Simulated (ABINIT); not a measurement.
Related calculations, starting from BAs (F-43m).

Symmetry: F-43m, No. 216, cubic system. Conventional cell: a = 4.777 Å, b = 4.777 Å, c = 4.777 Å, α = 90.00°, β = 90.00°, γ = 90.00°. Nearest to B lie 4 As at 2.07 Å. Nearest to As lie 4 B at 2.07 Å. Farther neighbours are not listed.

```xyz
2
Lattice="0.0000 2.3885 2.3885 2.3885 0.0000 2.3885 2.3885 2.3885 0.0000" Properties=species:S:1:pos:R:3 pbc="T T T"
B     0.0000    0.0000    0.0000
As    1.1942    1.1942    1.1942
```

The cell and positions come from the Crystallography Open Database and are kept as given unless a step says otherwise.

One G0W0 run on PBE (4×4×4 mesh, 106 bands, screening to 179.6 eV, Godby-Needs plasmon pole) corrected all points of the mesh. The rows give the highest filled level at some of them and its correction, each set counted from its own valence top. Program: ABINIT 10.8.3.

```tsv
k point	PBE level (eV)	correction (eV)
(-0.250, 0.500, 0.250)	-5.186	-0.286
(0.500, 0.500, 0.000)	-4.073	-0.246
(0.500, 0.250, 0.000)	-3.171	-0.188
(0.250, 0.250, 0.000)	-2.699	-0.146
(-0.250, 0.250, 0.000)	-1.965	-0.111
(0.250, 0.000, 0.000)	-1.147	-0.052
Γ	0	0.000
```

Q: Fit the values against the PBE level by a straight line and predict the withheld point, (0.500, 0.000, 0.000) (PBE level = -1.818). How good is the prediction?

Least squares: the means are x = -2.606 and y = -0.147 eV; Σ(x − x̄)(y − ȳ) = 1.072 and Σ(x − x̄)² = 18.47, so the slope is 0.05803.

correction: 0.004 +0.0580 x eV, with an r.m.s. residual of 0.009 eV. It predicts -0.102 eV; the run gave -0.110 eV, a miss of −0.008 eV, 3 % of the range of the series. The prediction is good.

A rigid shift has slope zero. Here the highest filled band is stretched by 5.8 %, and over these points the correction spans 0.29 eV.

Limits: not at the basis limit; no spin-orbit coupling; coarse k mesh.

Measured cost of this study's runs, whether or not they are used above (ABINIT, PBE, BAs, 2 atoms, cutoff 44 Ha), all on 8 MPI ranks of Arm Neoverse V2, shared host:

| run | k-mesh | bands | screening cutoff | frequencies | wall time |
| --- | --- | --- | --- | --- | --- |
| SCF | 8×8×8 | – | – | – | 7.3 s |
| states at fixed density | 4×4×4 | 114 | – | – | 14 s |
| screening | 4×4×4 | 106 | 6.6 Ha | plasmon pole | 11 s |
| G0W0 self-energy | 4×4×4 | 106 | 6.6 Ha | plasmon pole | 23 s |

Each time is that of one step. Some steps read the files of earlier runs, which need not all be listed here.

[Paths, hosts, dates, memory and timing lines, banners, echoed tables and standing remarks are left out of the program output.]

[Logs are printed without paths, hosts, clocks, repeated set-up lines and the standing remarks that a program may print on its own settings, such as how far it seeks lower states.]

[Runs of the session that timed out or met a known fault of the program may be left out.]

[Hosts, paths, dates, database ids (printed as entryN), source tags and the programs' standing remarks are cut or masked in the printed files.]

[G0W0 gaps are taken among the corrected bands and points alone; a level outside them can change the order at an edge.]

[Where the unnamed code stands beside ABINIT at settings called matched, ABINIT's density can come from a denser mesh and the files from another edition; pairs whose starting gaps differed by over 0.03 eV were left out, so agreement reads better than it is.]
